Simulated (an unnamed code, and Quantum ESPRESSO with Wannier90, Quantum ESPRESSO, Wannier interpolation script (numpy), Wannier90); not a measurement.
## Fe4N: Hall conductivities by two programs

The same cell of Fe4N goes through two programs. Which numbers are robust?

Method: PBE, plane waves, spinors with spin–orbit coupling; Wannier interpolation, in the unnamed code, and Quantum ESPRESSO with Wannier90.

## (1) The starting structure

It takes space group Pm-3m (No. 221, cubic). The conventional cell has a = 3.674 Å, b = 3.674 Å, c = 3.674 Å, α = 90.00°, β = 90.00°, γ = 90.00°. Nearest to Fe lie 2 N at 1.84 Å. Nearest to Fe lie 12 Fe at 2.60 Å. Nearest to N lie 6 Fe at 1.84 Å. Farther neighbours and most contacts between anions are not listed.

The cell is taken from the Materials Project. The cell comes from a database of computed structures and need not be a phase that has been made.

## (2) The state with spin–orbit coupling, the unnamed code

Anomalous and spin Hall currents need spin–orbit coupling here, so the states are spinors from the start. The run fixes the density and the energy scale for the windows of the Wannier step. With the coupling on, the direction of the moments lowers the symmetry and decides which components may be finite. A path through the zone is solved too, as a test for the model.

Starting order: parallel moments, majority spin along (0.00, 0.00, 1.00).

input.yaml reads:

```yaml
crystal:
  lattice:
    - [3.673673, 0.0, 0.0]
    - [0.0, 3.673673, 0.0]
    - [0.0, 0.0, 3.673673]
  atoms:
    - { symbol: Fe, position: [0.0, 0.5, 0.5], spin: 2.8, spin_axis: [0.0, 0.0, 1.0] }
    - { symbol: Fe, position: [0.5, 0.5, 0.0], spin: 2.8, spin_axis: [0.0, 0.0, 1.0] }
    - { symbol: Fe, position: [0.5, 0.0, 0.5], spin: 2.8, spin_axis: [0.0, 0.0, 1.0] }
    - { symbol: Fe, position: [0.0, 0.0, 0.0], spin: 2.8, spin_axis: [0.0, 0.0, 1.0] }
    - { symbol: "N", position: [0.5, 0.5, 0.5] }
kpoints:
  mp_grid: { grid: [6, 6, 6] }
  band_path:
    path:
      - [0.0, 0.0, 0.0]
      - [0.0, 0.5, 0.0]
      - [0.5, 0.5, 0.0]
      - [0.0, 0.0, 0.0]
      - [0.5, 0.5, 0.5]
      - [0.0, 0.5, 0.0]
    npoints: 15
scf:
  occupations: { method: fermi_dirac, width: 0.05 }
  n_extra_bands: 45
  max_iter: 120
hamiltonian:
  xc: pbe
  pseudopotentials: { kind: nc_fr }
magnetization:
  noncollinear: true
  spin_orbit: true
basis:
  ecutwfc: 980.0
output:
  write_bands: true
  eigenvalues: true
checkpoint:
  write: ck
```

Command:

```sh
dft run input.yaml --threads 16 --pin off --max-ram 30720MiB --backend cpu --events-out ev --progress --plain --runs-dir out
```

Numbers of over 12 decimals in the logs are rounded to 6 here.

The program printed:

```text
Warning: basis.ecutwfc = 980 eV is below the records' recommended 1224.512381 eV, and the density's cutoff is lower with it unless basis.ecutrho_ratio is high enough to keep the records' density cutoff: compare with a run at a higher cutoff
scf.n_extra_bands = 45 over 69 filled bands (N_el = 69.0): the run solves 114 bands
Engine: dft, aarch64-unknown-linux-gnu
Pseudopotentials: kind: nc_fr
[...]
k-point 0: bands = [... 65 lower, 18.4841, 18.5404, 18.5605, 18.5908, 19.2763, 19.2785, 20.9062, 20.9202, ... 41 higher]
  k-point 1: bands = [... 65 lower, 18.3764, 18.4663, 18.6709, 18.7225, 19.2921, 19.3774, 20.7421, 20.7515, ... 41 higher]
  k-point 2: bands = [... 65 lower, 18.4010, 18.4556, 18.9946, 19.0492, 19.0771, 19.2825, 19.9042, 19.9542, ... 41 higher]
  k-point 39: bands = [... 65 lower, 18.3736, 18.3760, 18.4764, 18.4877, 18.5186, 18.8534, 18.8580, 20.6103, ... 41 higher]
[key lines of the parts left out:]
SCF converged after 15 iterations
Magnetization: |M| = 9.2901 μB,  M = (-0.0000, -0.0000, +9.2901) μB
Free energy (F): -13922.382387 eV
Fermi energy:    19.103819 eV
```

It took 46 s on 16 threads of Arm Neoverse V2, shared host; peak memory 4 GiB.

Read from the output:

| Quantity | Value |
| --- | --- |
| Fermi energy | 19.10 eV |
| magnetization | 9.290 μB |

The run ends ferromagnetic, in the typed pattern.

The cutoff lies under the one recommended for these potentials, to save time; total energies need not be converged at it.

## (3) Wannier functions

The dense sums are done on a tight-binding model made from this coarse mesh. The frozen window covers the Fermi energy, where the model has to be best; the outer window reaches high to give the trial orbitals states to project on.

Trial orbitals: Fe 4s, Fe 4p, Fe 3d, N 2s and N 2p (80 spinor functions). The windows are counted from the Fermi energy of the run before: outer to 48.0 eV above it, frozen to 3.0 eV.

input.yaml, the sections that differ from step 2:

```yaml
kpoints:
  mp_grid: { grid: [6, 6, 6] }
checkpoint:
  read: ck
  post_process_only: true
output:
  wannier:
    kmesh: [4, 4, 4]
    projections:
      - { species: Fe, l: s, shell: 4 }
      - { species: Fe, l: p, shell: 4 }
      - { species: Fe, l: d, shell: 3 }
      - { species: "N", l: s, shell: 2 }
      - { species: "N", l: p, shell: 2 }
    seedname: w
    disentanglement:
      window: [0.55, 67.1]
      frozen_window: [0.55, 22.1]
      conv_tol: 1.0e-07
      mix: 1.0
    minimise: true
    conv_tol: 1.0e-05
    max_iter: 1500
    write_tb: true
    ahc: { kmesh: [12, 12, 12], sigma_tolerance_s_per_cm: 50.0 }
# crystal, scf, hamiltonian, magnetization, basis: as in step 2
```

The program printed:

```text
[...]
Fe: the file doesn't list 4p, so it is added from the neutral free atom
[...]
Crystal: 5 atoms, lattice volume = 49.579 Å³
Basis set: ecut = 980 eV, 3407 PW (Γ)
Bands: 114, of which v1, the nominal top of the filled ones, is band 69 counted from 1 (68 counted from 0)
Symmetry: 8 space group operations + 8 with time reversal
[...]
k-points: 40 of 216 (time reversal used)
[...]
WARN: <dir> 4460 periodic images of 4268 elements of H(R) lie 4.88e-4 to 1.95e-3 Å beyond their element's nearest image, near the 9.77e-4 Å window within which an element is shared among its images; whether they share it moves the interpolated H(k) by 7.1e-2 eV (Frobenius norm, root mean square over the Brillouin zone); at the model's own mesh points H(k) does not change
[key lines of the parts left out:]
Magnetization: |M| = 9.2901 μB,  M = (-0.0000, +0.0000, +9.2901) μB
Free energy (F): -13922.382387 eV
Fermi energy:    19.103819 eV
```

The job ended after 3.2 min (16 threads; peak memory 5 GiB).

Numbers from this step:

```
gauge-invariant spread                         : 43.01 Å²
total spread                                   : 54.84 Å²
line searches of the spread                    : 75
subspace iterations                            : 65
mean miss of frozen states between mesh points : 0.002336 eV
```

The run warns that some states missed the solver's threshold; the test on the path below shows whether that reached the model.

## (4) Interpolation on dense meshes

The Berry curvature peaks sharply where spin–orbit coupling splits states near the Fermi energy, so the sum is repeated on finer meshes, and a temperature smooths the occupation step.

A script picks the subspace from the projections, lowers the spread by a short descent, and takes spin and orbital operators from the orthonormalised projections. Pairs of states closer than 0.02 eV are damped in the spin and orbital sums (the key broadening serves the optics alone). Meshes are rounded to multiples of the Wannier mesh, and the results are averaged over the point group, which imposes its zeros and equalities. The tops of the windows are set anew from the energies on the Wannier mesh. The key l_leaves_out drops the listed p shells from the orbital operator. Vectors are given as (σ_yz, σ_zx, σ_xy). The axis is that of the majority spin, which the programs print as a positive magnetization (up less down electrons); the magnetic moment of electrons points against their spin, so papers that count along it give the other sign.

berry.in reads:

```
seed = w
model = projections
fermi_energy = 19.10382
temperature = 300
threads = 16
electrons = 37
moments = -0.000 0.000 2.081  -0.000 0.000 2.081  0.000 -0.000 2.081  0.000 0.000 2.829  0.000 0.000 0.855
meshes = 28 28 28  56 56 56  84 84 84
reduce_mesh = true
outer_window = 0.55 66.88
frozen_window = 0.55 22.10
subspace_iterations = 15
spread_steps = 150
start = atomic
l_leaves_out = 5 6 7 8  # p shells of the metals
broadening = 0.2
plane = -0.5 -0.5 -0.0  1 0 0  0 1 0
plane_points = 61
node_window = 0.2
node_mesh = 10
tight_binding_limit = true
bands_file = bands.tsv
path = 0 0 0  0 0.5 0  0.5 0.5 0  0 0 0  0.5 0.5 0.5  0 0.5 0
check_window = 1.5
```

Command:

```sh
python berry.py berry.in
```

The program printed:

```text
Wannier interpolation of Berry-phase quantities

 bands 178, functions 80, k-points 64 (4 4 4), neighbours 6
 states in the outer window: 139 to 145; frozen: 48 to 51
 subspace: Omega_I = 43.2820 A^2 after 15 iterations; least singular value of the projections 6.94e-02; spread descent 44 steps; share on the trial orbitals 0.9899
 total spread 70.9601 A^2
   n      centre (A)                     spread (A^2)
   1    0.0000    1.8368    1.8368     1.3751
   2    0.0000    1.8368    1.8368     1.4023
   3    1.8368    1.8368    0.0000     1.3568
   4    1.8368    1.8368    0.0000     1.3786
   5    1.8368    0.0000    1.8368     1.3751
   6    1.8368    0.0000    1.8368     1.4023
[...]
sums are averaged over 16 operations of the point group (8 with time reversal)
 Fermi level of the model for 37 electrons at 300 K: 19.1172 eV (+13 meV from the typed one)

 bands on the path within 1.5 eV of the Fermi level: miss against the run's own, r.m.s. 4.6 meV, largest 54 meV (2375 levels)
 model ready after 64 s

 anomalous Hall conductivity at the Fermi level (S/cm)
   mesh            T = 0: yz          zx          xy    |  T: yz          zx          xy       seconds   points summed
   28   28   28          0.0         0.0     -1390.7  |         0.0         0.0     -1177.2      35.0     21952
   56   56   56          0.0         0.0     -1483.3  |         0.0         0.0     -1412.5      30.7     18432
   84   84   84          0.0         0.0     -1371.4  |         0.0         0.0     -1349.3      75.3     46464
 mesh 28 28 28: spin Hall z:xy x:yz y:zx      -2.5     -86.8     -85.6; orbital    2338.7    2368.0    2377.0; Nernst   0.000   0.000  -2.578
 mesh 56 56 56: spin Hall z:xy x:yz y:zx      -0.8     -59.6     -93.7; orbital    2343.0    2364.2    2389.8; Nernst   0.000   0.000   1.886
 mesh 84 84 84: spin Hall z:xy x:yz y:zx      -3.8     -68.3     -97.0; orbital    2329.7    2345.2    2377.9; Nernst   0.000   0.000  -1.598
 without the off-diagonal position elements, mesh 56 56 56, at T:         0.0         0.0     -1412.4
 largest part removed by the averaging on the shifted mesh 28 28 28 (noise of model and mesh): ahc 37, shc 14, ohc 62

 at the Fermi level, T = 300 K: states below 37.000, density of states 6.843 /eV a cell
 anomalous Nernst conductivity yz zx xy (A/(m K)):     0.000     0.000    -1.598
 plasma energies xx yy zz (eV):    4.157    4.157    4.159
 spin moment of the model (muB):    0.000    0.000    9.355
 orbital moment about the atoms (muB):   0.0000   0.0000   0.2667
 spin Hall conductivity ((hbar/e) S/cm); rows current, columns field
   x         0.0        0.0        0.0
             0.0        0.0      -68.3
             0.0       97.0        0.0
   y         0.0        0.0       68.3
             0.0        0.0        0.0
           -97.0        0.0        0.0
   z         0.0       -3.8        0.0
             3.8        0.0        0.0
             0.0        0.0        0.0
 orbital (atom-centred) Hall conductivity ((hbar/e) S/cm); rows current, columns field
   x         0.0        0.0        0.0
             0.0        0.0     2345.2
             0.0    -2377.9        0.0
   y         0.0        0.0    -2345.2
             0.0        0.0        0.0
          2377.9        0.0        0.0
   z         0.0     2329.7        0.0
         -2329.7        0.0        0.0
             0.0        0.0        0.0
[...]
curvature map on 61 x 61 points: largest |Omega| x y z (A^2)        0.0        0.0      139.9

 touching points of neighbouring bands within 0.2 eV: 40 found (41 s; the search isn't exhaustive)
    k (fractional)              lower band  E-EF (eV)  Chern number
   0.0000   0.0000   0.0156       38       0.161 line or unresolved
  -0.2840   0.4088  -0.2783       38       0.024       +1
   0.4088  -0.2840  -0.2783       38       0.024       +1
   0.2866   0.2444  -0.0819       38       0.024 line or unresolved
   0.2444   0.2866  -0.0819       38       0.024 line or unresolved
  -0.1903  -0.1903   0.2245       36       0.061 line or unresolved
   0.2262   0.2262   0.2177       36       0.065 line or unresolved
  -0.1903   0.1903   0.2245       36       0.061 line or unresolved
   0.1903  -0.1903   0.2245       36       0.061 line or unresolved
  -0.2866   0.2444  -0.0819       38       0.024 line or unresolved
   0.2444  -0.2866  -0.0819       38       0.024 line or unresolved
  -0.2827  -0.2827   0.4084       38       0.026 line or unresolved
  -0.1707   0.4435  -0.1021       37       0.146 line or unresolved
   0.4435  -0.1707  -0.1021       37       0.146 line or unresolved
  -0.3880  -0.1898   0.0000       38       0.085 line or unresolved
  -0.1898  -0.3880   0.0000       38       0.085 line or unresolved
  -0.2874   0.3477   0.0000       37      -0.030 line or unresolved
   0.3477  -0.2874   0.0000       37      -0.030 line or unresolved
  -0.2737  -0.1584  -0.2056       37       0.058 line or unresolved
  -0.1584  -0.2737  -0.2056       37       0.058 line or unresolved
   0.1553   0.0000  -0.1615       38       0.168 line or unresolved
   0.0000   0.1553  -0.1615       38       0.168 line or unresolved
  -0.3876   0.2201   0.5000       37      -0.145 line or unresolved
   0.2201  -0.3876   0.5000       37      -0.145 line or unresolved
   0.0002  -0.0002   0.2394       38       0.180 line or unresolved
  -0.2909  -0.2883   0.0000       38      -0.005 line or unresolved
  -0.2791  -0.2924  -0.5000       37      -0.104 line or unresolved
   0.1553   0.0000   0.1615       38       0.168 line or unresolved
   0.0000   0.1553   0.1615       38       0.168 line or unresolved
  -0.1754   0.4228   0.5000       37      -0.073 line or unresolved
   0.4228  -0.1755   0.5000       37      -0.073 line or unresolved
   0.5000  -0.1559  -0.1188       37       0.190 line or unresolved
  -0.1559  -0.5000  -0.1188       37       0.190 line or unresolved
  -0.1009   0.2560  -0.2565       38       0.033 line or unresolved
   0.2560  -0.1009  -0.2564       38       0.033 line or unresolved
   0.1538  -0.1538  -0.2715       38       0.067 line or unresolved
  -0.1537   0.1538  -0.2715       38       0.067 line or unresolved
  -0.1009   0.2560   0.2565       38       0.033 line or unresolved
   0.2560  -0.1009   0.2564       38       0.033 line or unresolved
   0.3075   0.0000   0.3824       36      -0.086 line or unresolved

 done after 296 s
```

Wall time 4.9 min (16 threads); peak memory 1.1 GiB; 44 min of CPU time.

The model follows the run's bands within 1.5 eV of the Fermi energy to 4.6 meV r.m.s. and 54 meV at worst, inside the 50 and 400 meV that were set as limits.

On the meshes from coarse to fine the Hall conductivity along the spin axis at 300 K reads -1177, -1412 and -1349 S/cm. The last step changes it by about 5 %.

On the meshes from coarse to fine the spin Hall component z:xy at 300 K reads -2, -1 and -4 (hbar/e) S/cm. The value is small, and the last step changes it by about 3.

T = 300 K, mesh [84, 84, 84]. Anomalous Hall conductivity, xy against shift of the Fermi energy, zero at the neutral filling:

shift of the Fermi energy (eV), anomalous Hall conductivity, xy (S/cm) and a bar from the least value:
```
    -1.50       -343 ######################
    -1.35      -1034 #########
    -1.20        -79 ###########################
    -1.05         62 ##############################
    -0.95       -373 ######################
    -0.80       -523 ###################
    -0.65       -796 #############
    -0.50       -268 ########################
    -0.35       -267 ########################
    -0.20       -968 ##########
    -0.05      -1491 
     0.00      -1349 ###
     0.05      -1262 ####
     0.20       -994 ##########
     0.35       -715 ###############
     0.50       -773 ##############
     0.65       -698 ###############
     0.80       -581 ##################
     0.95       -577 ##################
     1.05       -389 #####################
     1.20       -191 #########################
     1.35       -986 ##########
     1.50       -180 #########################
```

T = 300 K, mesh [84, 84, 84]. Spin Hall conductivity, z:xy against shift of the Fermi energy, zero at the neutral filling:

shift of the Fermi energy (eV), spin Hall conductivity, z:xy ((hbar/e) S/cm) and a bar from the least value:
```
    -1.50       -259 #####
    -1.40       -391 
    -1.30       -188 #######
    -1.20          9 ##############
    -1.10        117 ##################
    -1.00        231 #######################
    -0.90        438 ##############################
    -0.80        150 ####################
    -0.65        -87 ###########
    -0.55       -113 ##########
    -0.45        -39 #############
    -0.35         20 ###############
    -0.25        -52 ############
    -0.15       -168 ########
    -0.05        -52 ############
     0.00         -4 ##############
     0.05        -66 ############
     0.15       -164 ########
     0.25       -209 #######
     0.35       -191 #######
     0.45        -62 ############
     0.55        -79 ###########
     0.65       -116 ##########
     0.80       -172 ########
     0.90       -234 ######
     1.00        -72 ############
     1.10        -20 #############
     1.20        -19 #############
     1.30       -145 #########
     1.40        -89 ###########
     1.50        160 ####################
```

## (5) Self-consistent run, Quantum ESPRESSO

The second program starts from the same cell and the same pattern of moments (typed as fractions of the valence charge, somewhat larger).

Starting order: parallel moments, majority spin along (0.00, 0.00, 1.00).

scf.in reads:

```
&control
  calculation = 'scf', prefix = 'w', outdir = './tmp', pseudo_dir = './pseudo'
/
&system
  ibrav = 0, nat = 5, ntyp = 2
  ecutwfc = 77
  occupations = 'smearing', smearing = 'fd', degauss = 0.003675
  nbnd = 115
  noncolin = .true., lspinorb = .true.
  starting_magnetization(1) = 0.262, angle1(1) = 0.0000, angle2(1) = 0.0000
/
&electrons
  conv_thr = 1e-09, mixing_beta = 0.4, mixing_mode = 'plain', electron_maxstep = 100
/
CELL_PARAMETERS angstrom
 3.67367300 0.00000000 0.00000000
 0.00000000 3.67367300 0.00000000
 0.00000000 0.00000000 3.67367300
ATOMIC_SPECIES
 Fe 1.0 Fe.upf
 N 1.0 N.upf
ATOMIC_POSITIONS crystal
 Fe 0.00000000 0.50000000 0.50000000
 Fe 0.50000000 0.50000000 0.00000000
 Fe 0.50000000 0.00000000 0.50000000
 Fe 0.00000000 0.00000000 0.00000000
 N 0.50000000 0.50000000 0.50000000
K_POINTS automatic
 6 6 6 0 0 0
```

Command:

```sh
OMP_NUM_THREADS=1 mpirun -n 16 pw.x -nk 8 -in scf.in > scf.out
```

The program printed:

```text
[excerpt: banner, timings and solver notes left out]
Program PWSCF v.7.5 starts
     bravais-lattice index     =            0
     lattice parameter (alat)  =       6.9422  a.u.
     unit-cell volume          =     334.5785 (a.u.)^3
     number of atoms/cell      =            5
     number of atomic types    =            2
     number of electrons       =        69.00
     number of Kohn-Sham states=          115
[...]
Called by *egterg:
     Called by h_psi:
     General routines
     Parallel routines
=------------------------------------------------------------------------------=
   JOB DONE.
=------------------------------------------------------------------------------=
=------------------------------------------------------------------------------=
   JOB DONE.
=------------------------------------------------------------------------------=
[key lines of the parts left out:]
total magnetization       =     0.00     0.00     9.30 Bohr mag/cell
!    total energy              =   -1023.31088673 Ry
the Fermi energy is    19.1060 ev
convergence has been achieved in  18 iterations
```

Read from the output:

| Property | Result |
| --- | --- |
| Fermi energy | 19.11 eV |
| magnetization | 0, 0, 9.3 μB |
| absolute magnetization | 9.68 μB |

The run ends ferromagnetic, in the typed pattern.

(Part 1 of 2 ends here.)

[Logs and program files are shortened in this print: banners, set-up blocks, solver, clock and traceback lines can be left out without a mark of their own.]

[Logs are printed without paths, hosts, clocks, repeated set-up lines and the standing remarks that a program may print on its own settings, such as how far it seeks lower states.]

[Hosts, paths, dates, database ids (printed as entryN), source tags and the programs' standing remarks are cut or masked in the printed files.]

[Where a cell is said to come from a database of computed structures, the database is the Materials Project.]

[Lattice constants of own cells that a recipe calls measured were typed without a cited source.]
